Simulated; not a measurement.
# hypothetical MgCr2Si2: which magnetic order is lowest

A self-consistent run ends on one state, which hangs on the start. Several orders of hypothetical MgCr2Si2 are therefore started and their energies compared.

Program: an electronic-structure code. Level of theory: PBE; plane-wave spin-polarised DFT, collinear, default PAW files, relaxation of atoms and cell. Results are calculated unless marked as measured.

This is a report of a sequence of runs, with most program output left out.

## Step 1: Set-up

It takes space group I4/mmm (No. 139, tetragonal). Conventional cell: a = 3.800 Å, b = 3.800 Å, c = 9.528 Å, α = 90.00°, β = 90.00°, γ = 90.00°. Nearest to Mg lie 8 Si at 2.97 Å and 8 Cr at 3.05 Å. Nearest to Cr lie 4 Si at 2.21 Å and 4 Cr at 2.69 Å and 4 Mg at 3.05 Å. Si has 4 Cr at 2.21 Å and 1 Si at 2.53 Å and 4 Mg at 2.97 Å nearest. invented: CaFe2Si2 (I4/mmm) with Mg for Ca, Cr for Fe. Farther neighbours are not listed.

## Step 2: A first, coarse relaxation

Lattice and positions are set free, within the symmetry that the program keeps.

input.yaml reads:

```yaml
crystal:
  lattice:
    - [-1.900243, 1.900243, 4.76386]
    - [1.900243, -1.900243, 4.76386]
    - [1.900243, 1.900243, -4.76386]
  atoms:
    - { symbol: Mg, position: [0.0, 0.0, 0.0] }
    - { symbol: Cr, position: [0.75, 0.25, 0.5], spin: 2.5 }
    - { symbol: Cr, position: [0.25, 0.75, 0.5], spin: 2.5 }
    - { symbol: Si, position: [0.63254, 0.63254, 0.0] }
    - { symbol: Si, position: [0.36746, 0.36746, 0.0] }
magnetization:
  spin_polarized: true
kpoints:
  mp_grid: { grid: [12, 12, 12] }
hamiltonian:
  xc: pbe
scf:
  occupations: { method: fermi_dirac, width: 0.05 }
  lower_state_search: "off"
relax:
  adjacent_minimum: "off"
  f_tol: 0.05
  max_steps: 40
  cell: { stress_tol: 0.5 }
```

Command:

```sh
$ dft run input.yaml --threads 2 --pin off --max-ram 5120MiB --backend cpu --events-out ev --progress --plain --runs-dir out
```

Run time: 2.1 min. Hardware: 2 threads of Arm Neoverse V2, shared host; peak memory 0.74 GiB; 4.2 min of CPU time.

The steps of the relaxation:

```csv
step,energy less that of the first step (eV),largest force component (eV/Å),pressure (GPa),volume (Å³)
1,0.0000,3.6796,24.27,68.81
2,-0.9055,1.9488,6.66,74.58
3,-1.2691,0.1578,-2.46,76.19
4,-1.2726,0.8380,-2.55,74.98
5,-1.3083,0.0252,-1.20,74.80
6,-1.3110,0.0289,-0.14,74.19
7*,-1.3220,0.0279,0.13,74.19
```

Relaxation steps marked * repeat the geometry before them on a plane-wave basis chosen anew for their cell, so energy and pressure can jump there.

Forces are held to the 16 operations that the run works with; a distortion that breaks them can't arise in this run.

```csv
"conventional cell, symmetrised",before,after,change
a (Å),3.800,3.747,-1.4 %
b (Å),3.800,3.747,-1.4 %
c (Å),9.528,10.569,+10.9 %
volume (Å³/atom),13.76,14.84,+7.8 %
```

The atoms that moved most (Å, as changes of fractional coordinates times the final cell):

```csv
atom,dx,dy,dz,length
Si4,0.000,0.000,-0.234,0.234
Si5,0.000,0.000,0.234,0.234
```

The relaxed structure:

```xyz
5
Lattice="-1.8734 1.8734 5.2845 1.8734 -1.8734 5.2845 1.8734 1.8734 -5.2845" Properties=species:S:1:pos:R:3 pbc="T T T"
Mg    0.0000    0.0000    0.0000
Cr    0.0000    1.8734    2.6422
Cr    1.8734    0.0000    2.6422
Si    0.0000    0.0000    6.4509
Si    0.0000    0.0000    4.1180
```

The relaxation ends with a largest force component of 0.028 eV/Å and a pressure of 0.13 GPa.

## Step 3: Relaxation

This relaxation starts from the cell in which the run before ended, with a plane-wave basis chosen for that cell.

input.yaml reads:

```yaml
crystal:
  lattice:
    - [-1.87340314, 1.87340314, 5.28446335]
    - [1.87340314, -1.87340314, 5.28446335]
    - [1.87340314, 1.87340314, -5.28446335]
  atoms:
    - { symbol: Mg, position: [0.0, 0.0, 0.0] }
    - { symbol: Cr, position: [0.75, 0.25, 0.5], spin: 2.5 }
    - { symbol: Cr, position: [0.25, 0.75, 0.5], spin: 2.5 }
    - { symbol: Si, position: [0.61036891, 0.61036891, 0.0] }
    - { symbol: Si, position: [0.38963109, 0.38963109, 0.0] }
magnetization:
  spin_polarized: true
kpoints:
  mp_grid: { grid: [16, 16, 16] }
hamiltonian:
  xc: pbe
scf:
  occupations: { method: fermi_dirac, width: 0.05 }
  lower_state_search: "off"
relax:
  adjacent_minimum: "off"
  f_tol: 0.01
  max_steps: 60
  cell: {}
```

Wall time 2.9 min (2 threads); peak memory 1.2 GiB; 5.7 min of CPU time.

Relaxation path:

```csv
step,energy less that of the first step (eV),largest force component (eV/Å),pressure (GPa),volume (Å³)
1,0.0000,0.0288,0.13,74.19
2,-0.0003,0.0121,0.04,74.19
3,-0.0003,0.0015,0.00,74.20
4*,-0.0003,0.0016,0.00,74.20
```

Relaxation steps marked * repeat the geometry before them on a plane-wave basis chosen anew for their cell, so energy and pressure can jump there.

The run keeps the 16 symmetry operations that it works with, so distortions that break them were not tested.

```csv
"conventional cell, symmetrised",before,after,change
a (Å),3.747,3.743,-0.1 %
b (Å),3.747,3.743,-0.1 %
c (Å),10.569,10.592,+0.2 %
volume (Å³/atom),14.84,14.84,+0.0 %
```

Final coordinates:

```xyz
5
Lattice="-1.8716 1.8716 5.2961 1.8716 -1.8716 5.2961 1.8716 1.8716 -5.2961" Properties=species:S:1:pos:R:3 pbc="T T T"
Mg    0.0000    0.0000    0.0000
Cr    0.0000    1.8716    2.6481
Cr    1.8716    0.0000    2.6481
Si    0.0000    0.0000    6.4632
Si    0.0000    0.0000    4.1290
```

The cell grew by 0.0 % in volume.

## Step 4: Run 1 (ferro ++)

The first start has every moment pointing the same way.

input.yaml, the sections that differ from step 3:

```yaml
crystal:
  lattice:
    - [-1.87157099, 1.87157099, 5.29613213]
    - [1.87157099, -1.87157099, 5.29613213]
    - [1.87157099, 1.87157099, -5.29613213]
  atoms:
    - { symbol: Mg, position: [0.0, 0.0, 0.0] }
    - { symbol: Cr, position: [0.75, 0.25, 0.5], spin: 2.5 }
    - { symbol: Cr, position: [0.25, 0.75, 0.5], spin: 2.5 }
    - { symbol: Si, position: [0.61018324, 0.61018324, 0.0] }
    - { symbol: Si, position: [0.38981676, 0.38981676, 0.0] }
checkpoint:
  write: ground.run
  compress: false
  write_wavefunctions: false
  write_every: 100000
output:
  write_density: true
  write_potential: true
  elf: true
  volumetric_format: npy
# magnetization, kpoints, hamiltonian, scf: as in step 3
# relax: removed
```

It took 99 s on 2 threads; peak memory 1.2 GiB.

Site moment by atom:

```csv
atom,site moment (μB)
Mg1,-0.012
Cr2,0.350
Cr3,0.350
Si4,-0.012
Si5,-0.012
```

The run ends ferromagnetic, with moments up to 0.350 μB.

Spin density in the ac plane of the conventional cell at fractional y = 0.000, with atoms of Mg and Cr and Si within 0.2 Å of it.

Values in e/Å³, 24 rows by 14 columns, each cell a mean:
```
 0.00  0.00  0.00  0.00  0.00  0.00  0.00  0.00  0.00  0.00  0.00  0.00  0.00  0.00
 0.00  0.00  0.00  0.00  0.00  0.00  0.00  0.00  0.00  0.00  0.00  0.00  0.00  0.00
 0.00  0.00  0.00  0.00  0.00  0.00  0.01  0.01  0.00  0.00  0.00  0.00  0.00  0.00
 0.00  0.00  0.00  0.00  0.00  0.01  0.03  0.04  0.02  0.01  0.00  0.00  0.00  0.00
 0.00  0.00  0.00  0.01  0.02  0.06  0.15  0.21  0.11  0.03  0.01  0.00  0.00  0.00
 0.00  0.00  0.01  0.03  0.10  0.21  0.38  0.48  0.30  0.16  0.06  0.02  0.00  0.00
-0.01  0.00  0.01  0.02  0.07  0.14  0.29  0.37  0.22  0.10  0.04  0.01  0.00  0.00
-0.01  0.00  0.00  0.01  0.01  0.03  0.09  0.13  0.07  0.02  0.01  0.01  0.00  0.00
 0.00  0.00  0.00  0.00  0.00  0.01  0.02  0.02  0.01  0.01  0.00  0.00  0.00  0.00
 0.00  0.00  0.00  0.00  0.00  0.00  0.00  0.00  0.00  0.00  0.00  0.00  0.00  0.00
 0.00  0.00  0.00  0.00  0.00  0.00  0.00  0.00  0.00  0.00  0.00  0.00  0.00  0.00
 0.00  0.00  0.00  0.00  0.00  0.00  0.00  0.00  0.00  0.00  0.00  0.00  0.00  0.00
 0.00  0.00  0.00  0.00  0.00  0.00  0.00  0.00  0.00  0.00  0.00  0.00  0.00  0.00
 0.00  0.00  0.00  0.00  0.00  0.00  0.00  0.00  0.00  0.00  0.00  0.00  0.00  0.00
 0.00  0.00  0.00  0.00  0.00  0.00  0.01  0.01  0.00  0.00  0.00  0.00  0.00  0.00
 0.00  0.00  0.00  0.00  0.01  0.02  0.03  0.04  0.03  0.01  0.00  0.00  0.00  0.00
-0.01  0.00  0.00  0.01  0.03  0.06  0.15  0.21  0.11  0.04  0.02  0.01  0.00  0.00
 0.00  0.00  0.01  0.03  0.10  0.20  0.38  0.48  0.30  0.16  0.06  0.02  0.00  0.00
 0.00  0.00  0.00  0.02  0.06  0.14  0.29  0.38  0.22  0.10  0.04  0.01  0.00  0.00
 0.00  0.00  0.00  0.00  0.01  0.03  0.09  0.13  0.07  0.02  0.01  0.00  0.00  0.00
 0.00  0.00  0.00  0.00  0.00  0.01  0.02  0.02  0.01  0.01  0.00  0.00  0.00  0.00
 0.00  0.00  0.00  0.00  0.00  0.00  0.00  0.00  0.00  0.00  0.00  0.00  0.00  0.00
 0.00  0.00  0.00  0.00  0.00  0.00  0.00  0.00  0.00  0.00  0.00  0.00  0.00  0.00
 0.00  0.00  0.00  0.00  0.00  0.00  0.00  0.00  0.00  0.00  0.00  0.00  0.00  0.00
```
Columns run along a (3.7 Å), rows up along c (10.6 Å), edges of the conventional cell, whose origin can differ from the input's. Atoms in or near the plane, at fractional coordinates: Mg at (0.00, 0.00), Cr at (0.50, 0.75), Cr at (0.50, 0.25), Si at (0.00, 0.61), Si at (0.00, 0.39).

Valence density in the ac plane of the conventional cell at fractional y = 0.000, with atoms of Mg and Cr and Si within 0.2 Å of it. It is the smooth field of the valence electrons, not physical close to the nuclei.

Ten steps, logarithmic in the rise over the least value, from '_' (0 e/Å³) to '@' (23 e/Å³), each cell a mean:
```
@@##--________________..++%%
--::____________________..::
____________________________
__________....::....________
________::==****++--..______
____....==##@@@@%%**::..____
........--**%%%%##++::......
....::::::--==++==::::::::..
__....::..............::....
____......________........__
........____________........
::::....______________....::
::::....______________....::
..........__________........
____........______........__
....::::....::::......::....
........::==****++--::......
........==##@@@@%%**::......
______..--**%%%%##++::..____
________..--==++==::..______
____________......__________
____________________________
**==..__________________::++
@@%%==________________::**@@
```
Columns run along a (3.7 Å), rows up along c (10.6 Å), edges of the conventional cell, whose origin can differ from the input's. Atoms in or near the plane, at fractional coordinates: Mg at (0.00, 0.00), Cr at (0.50, 0.75), Cr at (0.50, 0.25), Si at (0.00, 0.61), Si at (0.00, 0.39).

ELF in the ac plane of the conventional cell at fractional y = 0.000, with atoms of Mg and Cr and Si within 0.2 Å of it. It is the smooth field of the valence electrons, not physical close to the nuclei.

Values, 24 rows by 14 columns, each cell a mean:
```
0.33 0.36 0.25 0.06 0.09 0.15 0.16 0.15 0.16 0.14 0.06 0.11 0.32 0.36
0.19 0.15 0.09 0.14 0.23 0.27 0.27 0.26 0.27 0.26 0.20 0.10 0.11 0.17
0.16 0.19 0.23 0.28 0.29 0.29 0.29 0.29 0.29 0.29 0.29 0.27 0.21 0.17
0.33 0.32 0.27 0.20 0.15 0.17 0.23 0.24 0.20 0.15 0.17 0.23 0.30 0.32
0.37 0.33 0.22 0.11 0.13 0.34 0.57 0.63 0.49 0.24 0.09 0.15 0.27 0.35
0.43 0.38 0.24 0.12 0.29 0.67 0.87 0.91 0.82 0.53 0.16 0.15 0.31 0.41
0.56 0.54 0.43 0.21 0.25 0.56 0.80 0.85 0.72 0.43 0.19 0.31 0.48 0.55
0.48 0.57 0.63 0.52 0.30 0.27 0.40 0.45 0.36 0.26 0.39 0.59 0.61 0.52
0.30 0.35 0.57 0.72 0.61 0.40 0.27 0.24 0.31 0.48 0.68 0.68 0.47 0.31
0.38 0.29 0.43 0.66 0.65 0.51 0.36 0.32 0.41 0.58 0.68 0.58 0.35 0.30
0.57 0.57 0.60 0.61 0.52 0.38 0.26 0.23 0.30 0.44 0.57 0.62 0.59 0.57
0.88 0.84 0.76 0.61 0.42 0.25 0.16 0.13 0.19 0.31 0.50 0.69 0.80 0.86
0.82 0.79 0.73 0.62 0.45 0.29 0.18 0.16 0.22 0.35 0.52 0.67 0.76 0.80
0.42 0.42 0.52 0.62 0.57 0.44 0.31 0.27 0.36 0.50 0.61 0.59 0.46 0.42
0.37 0.29 0.46 0.69 0.67 0.51 0.35 0.30 0.40 0.59 0.71 0.61 0.36 0.29
0.33 0.43 0.62 0.67 0.50 0.32 0.26 0.25 0.26 0.37 0.60 0.69 0.55 0.37
0.56 0.59 0.58 0.39 0.24 0.36 0.57 0.63 0.48 0.28 0.27 0.49 0.60 0.58
0.51 0.47 0.34 0.17 0.30 0.65 0.87 0.91 0.81 0.52 0.18 0.22 0.41 0.50
0.40 0.35 0.22 0.10 0.23 0.58 0.81 0.85 0.73 0.44 0.14 0.14 0.28 0.38
0.35 0.32 0.24 0.13 0.11 0.22 0.39 0.45 0.34 0.16 0.10 0.17 0.28 0.34
0.29 0.30 0.29 0.25 0.21 0.20 0.22 0.23 0.22 0.20 0.22 0.27 0.29 0.29
0.10 0.12 0.16 0.25 0.30 0.31 0.31 0.31 0.31 0.31 0.28 0.21 0.14 0.11
0.29 0.25 0.12 0.08 0.17 0.22 0.22 0.22 0.23 0.21 0.13 0.08 0.17 0.27
0.28 0.38 0.31 0.06 0.07 0.12 0.13 0.13 0.13 0.11 0.05 0.16 0.37 0.33
```
Columns run along a (3.7 Å), rows up along c (10.6 Å), edges of the conventional cell, whose origin can differ from the input's. Atoms in or near the plane, at fractional coordinates: Mg at (0.00, 0.00), Cr at (0.50, 0.75), Cr at (0.50, 0.25), Si at (0.00, 0.61), Si at (0.00, 0.39).

## Step 5: Start 2: antiferro q=(1/2,1/2,1/2) +−+−

Wavevectors q are in fractions of the reciprocal vectors of the first cell as typed.

Now an order with opposed moments, at the same cutoff and smearing.

The cell is doubled to 10 atoms to hold this order.

input.yaml, the sections that differ from step 4:

```yaml
crystal:
  lattice:
    - [-3.74314198, 3.74314198, 10.59226426]
    - [0.0, 0.0, 10.59226426]
    - [0.0, 3.74314198, 0.0]
  atoms:
    - { symbol: Mg, position: [0.0, 0.0, 0.0] }
    - { symbol: Mg, position: [0.5, 0.0, 0.0] }
    - { symbol: Cr, position: [0.0, 0.25, 0.5], spin: 2.5 }
    - { symbol: Cr, position: [0.5, 0.25, 0.5], spin: -2.5 }
    - { symbol: Cr, position: [0.5, 0.75, 0.5], spin: 2.5 }
    - { symbol: Cr, position: [0.0, 0.75, 0.5], spin: -2.5 }
    - { symbol: Si, position: [0.0, 0.61018324, 0.0] }
    - { symbol: Si, position: [0.5, 0.61018324, 0.0] }
    - { symbol: Si, position: [0.0, 0.38981676, 0.0] }
    - { symbol: Si, position: [0.5, 0.38981676, 0.0] }
kpoints:
  mp_grid: { grid: [8, 16, 16] }
# magnetization, hamiltonian, scf, checkpoint: as in step 4
# output: removed
```

Elapsed: 1.8 min, on 2 threads; peak memory 2 GiB.

Site moment by atom:

```csv
atom,site moment (μB)
Mg1,0.000
Mg2,0.000
Cr3,0.446
Cr4,-0.446
Cr5,0.446
Cr6,-0.446
Si7,0.008
Si8,-0.008
Si9,-0.008
Si10,0.008
```

The run ends antiferromagnetic, with moments up to 0.446 μB, 1.03 meV an atom below the first run in free energy.

## Step 6: Order 3, typed as antiferro q=(0,0,1/2) +−+−

A self-consistent run from these starting moments shows which magnetic state they lead to.

The cell is doubled to 10 atoms to hold this order.

This run holds the same structure in another cell (a 11.841 → 5.921 Å, b 10.592 → 5.921 Å, c 3.743 → 11.841 Å, α 90.0 → 143.1°, β 71.6 → 143.1°, γ 26.6 → 53.1°).

input.yaml, the sections that differ from step 5:

```yaml
crystal:
  lattice:
    - [-1.87157099, 1.87157099, 5.29613213]
    - [1.87157099, -1.87157099, 5.29613213]
    - [3.74314198, 3.74314198, -10.59226426]
  atoms:
    - { symbol: Mg, position: [0.0, 0.0, 0.0] }
    - { symbol: Mg, position: [0.0, 0.0, 0.5] }
    - { symbol: Cr, position: [0.75, 0.25, 0.25], spin: 2.5 }
    - { symbol: Cr, position: [0.75, 0.25, 0.75], spin: -2.5 }
    - { symbol: Cr, position: [0.25, 0.75, 0.25], spin: 2.5 }
    - { symbol: Cr, position: [0.25, 0.75, 0.75], spin: -2.5 }
    - { symbol: Si, position: [0.61018324, 0.61018324, 0.0] }
    - { symbol: Si, position: [0.61018324, 0.61018324, 0.5] }
    - { symbol: Si, position: [0.38981676, 0.38981676, 0.0] }
    - { symbol: Si, position: [0.38981676, 0.38981676, 0.5] }
kpoints:
  mp_grid: { grid: [16, 16, 8] }
# magnetization, hamiltonian, scf, checkpoint: as in step 5
```

Wall time 3.8 min (2 threads); peak memory 2.9 GiB; 7.6 min of CPU time.

The site moment vanishes on all atoms.

The run ends non-magnetic by the rule used here (no moment over 0.15 μB; the largest is 0.000), 2.59 meV an atom above the first run in free energy.

## Step 7: Run 4 (antiferro q=(0,0,1/2) +−−+)

This order needs a doubled cell of 10 atoms.

Edit input.yaml of step 6 so:

```diff
@@ -10,4 +10,4 @@
     - { symbol: Cr, position: [0.75, 0.25, 0.75], spin: -2.5 }
-    - { symbol: Cr, position: [0.25, 0.75, 0.25], spin: 2.5 }
-    - { symbol: Cr, position: [0.25, 0.75, 0.75], spin: -2.5 }
+    - { symbol: Cr, position: [0.25, 0.75, 0.25], spin: -2.5 }
+    - { symbol: Cr, position: [0.25, 0.75, 0.75], spin: 2.5 }
     - { symbol: Si, position: [0.61018324, 0.61018324, 0.0] }
```

Elapsed: 3.2 min, on 2 threads; peak memory 2.9 GiB.

The run ends non-magnetic by the rule used here (no moment over 0.15 μB; the largest is 0.000), 2.59 meV an atom above the first run in free energy.

## Step 8: Ranking

Lowest of the starts tried; no proof of the ground state; «order kept» is no where a typed moment turned over or fell under 0.15 μB. Ranking, by row:

```csv
typed order,final state,order kept,energy over the lowest (meV an atom),energy (meV a magnetic atom),largest moment (μB),net moment (μB a cell),atoms
"antiferro q=(1/2,1/2,1/2) +-+-",antiferromagnetic,yes,0,0,0.446,0,10
ferro ++,ferromagnetic,yes,1.035,2.587,0.35,0.702,5
"antiferro q=(0,0,1/2) +--+",non-magnetic,no,3.621,9.052,0,0,10
"antiferro q=(0,0,1/2) +-+-",non-magnetic,no,3.621,9.052,0,0,10
```

## Step 9: What came out

| Item | Value |
| --- | --- |
| lowest state found | antiferromagnetic (typed antiferro q=(1/2,1/2,1/2) +−+−) |
| largest site moment in that state | 0.446 μB |
| net moment a cell in that state | 0 μB |
| next state | ferromagnetic, 2.59 meV a magnetic atom higher |

**Reading.** Of the runs that finished, the antiferromagnetic state from the start «antiferro q=(1/2,1/2,1/2) +−+−» lies lowest, with moments up to 0.446 μB, 2.6 meV a magnetic atom below the next, a ferromagnetic state. 2 of 4 starts lost or turned typed moments, so their energies belong to the state reached, not the one typed. Over both relaxations the volume changed by +7.8 %. The shortest Cr–Cr distance went from 2.69 to 2.65 Å.

**Limits.** Only free energies at a smearing of 0.05 eV are compared; with states at the Fermi level the differences shift at zero width. Only the starts of this study were tried, which is no proof of the ground state: further patterns and wavevectors are not in the ranking. The program's own search for lower states was off in the run that this rests on. The compound is invented; its stability against other structures was not tested.

[Logs and program files are shortened in this print: banners, set-up blocks, solver, clock and traceback lines can be left out without a mark of their own.]

[Logs are printed without paths, hosts, clocks, repeated set-up lines and the standing remarks that a program may print on its own settings, such as how far it seeks lower states.]

[Hosts, paths, dates, database ids (printed as entryN), source tags and the programs' standing remarks are cut or masked in the printed files.]

[Where a cell is said to come from a database of computed structures, the database is the Materials Project.]
